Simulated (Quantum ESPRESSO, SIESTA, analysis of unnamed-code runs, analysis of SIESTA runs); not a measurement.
# Where C_As puts its levels in AlAs (F-43m) (SIESTA), part 2 of 2

Question: at which Fermi levels does C_As in AlAs (F-43m) change its charge? Model: a cell of 54 host atoms with 1 As taken out and 1 C put in.

SIESTA 5.4.2; SIESTA numerical-orbital DFT, PBEsol, DZP basis, PseudoDojo 0.4.1 potentials converted to PSML; charged supercells in a uniform background, point-charge correction with alignment at far sites.

So far. Step 2 (Band edges): The gap at this level is 1.52 eV.

### 3. Relaxing each charge state (continued)

Level of this step: SIESTA numerical-orbital DFT, PBEsol, DZP basis, PseudoDojo 0.4.1 potentials converted to PSML; relaxation of all atoms of a defect supercell (SIESTA).

The states that were run, at 2×2×2 shifted by half a step, on 1 MPI rank of Intel Xeon Platinum 8259CL at 2.50GHz (Skylake/Cascade Lake), shared host:

```
charge  moment (μB)    outcome  structures computed  largest displacement of a host atom from its site (Å)  lowest empty less highest filled level (eV)
    −1            0  converged                    9                                                   0.42                                         1.77
    +1            0  converged                   12                                                   0.44                                        -0.10
     0            1  converged                   12                                                   0.43                                        -0.10
    +1            2  converged                   17                                                   0.43                                        -0.25
```

At charge +1 (moment 0 μB), 0 and +1 (moment 2 μB) filled and empty levels, counted over both spins and all k-points, touch or overlap: the last carrier shares a level or a band, or the held moment keeps an electron of one spin above an empty level of the other.

Against the host's sites the lattice moves most at charge +1 (0.44 Å); the smallest move among the states is 0.42 Å.

### 4. Corrections and levels

A charged cell interacts with its images and the background. The point-charge term, screened by the static dielectric constant, takes that out, and the potential far from the defect is aligned with the host's. Chemical potentials: Al (fcc), As (grey arsenic (A7)) and C (diamond), run alike.

By state, in eV; the first energy still holds the atoms taken out or put in:

```
charge  moment (μB)  energy over the host, electrons at the valence top  point-charge term  potential shift at far sites  its spread  correction
    −1            0                                             2721.27              0.153                         0.053       0.004       0.100
     0            1                                             2721.34              0.000                             -           -       0.000
    +1            0                                             2721.43              0.153                        -0.068       0.027       0.085
    +1            2                                             2721.62              0.153                        -0.067       0.026       0.086
```

Potentials at atomic sites for charge −1, some of the atoms; distances and the model charge refer to the site on which the defect was built:

| atom | distance from that site (Å) | potential less the host's (eV) | point-charge model (eV) |
| --- | --- | --- | --- |
| Al29 | 2.045 | 0.201 | 0.261 |
| As32 | 3.945 | 0.139 | 0.014 |
| As46 | 3.953 | 0.141 | 0.013 |
| As44 | 3.963 | 0.140 | 0.013 |
| Al17 | 4.705 | 0.049 | -0.022 |
| Al47 | 4.711 | 0.052 | -0.022 |
| As6 | 5.689 | 0.027 | -0.051 |
| Al19 | 6.198 | 0.013 | -0.043 |
| As2 | 6.971 | -0.001 | -0.052 |
| As8 | 6.975 | 0.000 | -0.052 |
| Al13 | 7.401 | -0.009 | -0.063 |

Over the charge states the far sites scatter by a standard deviation of up to 0.03 eV about the model once its mean shift is taken off, which is the uncertainty of the alignment.

Limit set by the element alone; other compounds of these elements are not counted. Chemical potentials from the elements' reference states: Al 0.00 eV, As -1.01 eV, C 0.00 eV. Formation energies (Al-rich), with the Fermi level at the valence top and at the conduction bottom (gap 1.52 eV):

| charge | at valence top (eV) | at conduction bottom (eV) | correction included (eV) |
| --- | --- | --- | --- |
| +1 | 1.94 | 3.46 | 0.09 |
| 0 | 1.76 | 1.76 | 0.00 |
| −1 | 1.79 | 0.28 | 0.10 |

```tsv
Fermi level (eV)	lowest formation energy (eV)
0.00	1.76
0.14	1.65
0.28	1.52
0.41	1.38
0.55	1.24
0.69	1.10
0.83	0.96
0.97	0.83
1.10	0.69
1.24	0.55
1.38	0.41
1.52	0.28
```

Limit set by the element alone; other compounds of these elements are not counted. Chemical potentials from the elements' reference states: As 0.00 eV, Al -1.01 eV, C 0.00 eV. Formation energy by charge state (As-rich; gap 1.52 eV):

```csv
charge,at valence top (eV),at conduction bottom (eV),correction included (eV)
+1,2.95,4.47,0.09
0,2.77,2.77,0.00
−1,2.80,1.28,0.10
```

| Fermi level (eV) | lowest formation energy (eV) |
| --- | --- |
| 0.00 | 2.77 |
| 0.14 | 2.66 |
| 0.28 | 2.52 |
| 0.41 | 2.39 |
| 0.55 | 2.25 |
| 0.69 | 2.11 |
| 0.83 | 1.97 |
| 0.97 | 1.83 |
| 1.10 | 1.70 |
| 1.24 | 1.56 |
| 1.38 | 1.42 |
| 1.52 | 1.28 |

So at this level: (+1/0) at -0.18 eV (-0.09 without the correction) and (0/−1) at 0.03 eV (-0.07 without the correction), in a gap of 1.52 eV. (+1/0) lies outside the gap, so the charge beyond is not the lowest at any Fermi level in the gap, within the error of the correction. Before or after the correction (0/−1) lies near a band edge or past it: the carrier may then sit in a band, where the correction doesn't apply, so this need not be the level of a bound state. At charge 0, 39 % of the majority spin lies within 4 Å of the centre, against 46 % for an even spread, which points to a carrier spread as in a band; the levels next to it are then no levels of a bound state.

Charge transition levels, in eV, zero at the valence-band top of the host:

```
      conduction bottom  valence top
C_As               1.52         0.00
```

```csv
,level,energy (eV)
C_As,(+1/0),-0.18
C_As,(0/−1),0.03
```

### 5. Results

* gap of the host (SIESTA, PBEsol): 1.52 eV
* level (0/minus 1), SIESTA, PBEsol, DZP, 2×2×2: 0.03 eV above the valence top, near a band edge before or after the correction

**Reading.** At the level trusted most (SIESTA, PBEsol, DZP, 2×2×2) the charge changes at 0.03 eV (0/−1) above the valence top, in a gap of 1.52 eV. Without the point-charge correction (0/−1) would lie near a band edge or past it, so the depth rests on a correction that holds for a bound carrier alone. At charge 0, 39 % of the majority spin on the atoms lies within 4 Å of the centre, against 46 % for an even spread over the atoms of the kind that holds most of it, so that carrier is spread as in a band, and the levels next to it are no levels of a bound state. (0/−1) lies within 0.15 eV of a band edge, so whether the charge beyond is stable at all is within the error of the correction. Of the charges placed (−1, 0 and +1), the lowest changes at 0.03 eV (0/−1) above the valence top, in a gap of 1.52 eV. (+1/0) and (0/−1) reach a band edge before or after the correction; the carrier may then sit in a band, where the point-charge correction doesn't apply and the value depends on how these k-points fill the band, which is not corrected here. Only the charges −1, 0 and +1 were placed; others may be stable too. Compounds of C with the host's elements are not counted; they lower the chemical potential of the dopant and raise these formation energies. Limits: PBEsol makes the gap too small and tends to spread out bound carriers.

[Logs are printed without paths, hosts, clocks, repeated set-up lines and the standing remarks that a program may print on its own settings, such as how far it seeks lower states.]

[Hosts, paths, dates, database ids (printed as entryN), source tags and the programs' standing remarks are cut or masked in the printed files.]

[For some hosts the program warned that the k-mesh of the response run may be too coarse for force constants and the static dielectric constant; such warnings are not shown here.]

[Charge tables in the logs are Mulliken or Hirshfeld populations, whose sizes and signs can differ; where basis functions stand at a vacancy, SIESTA counts their charge against the missing atom's valence.]

[In relaxation paths of CP2K, step 0 can be the structure after the first move, since the trajectory file begins there, and the last row can be the final structure solved once more.]

[This study's Quantum ESPRESSO runs used version 7.5.]
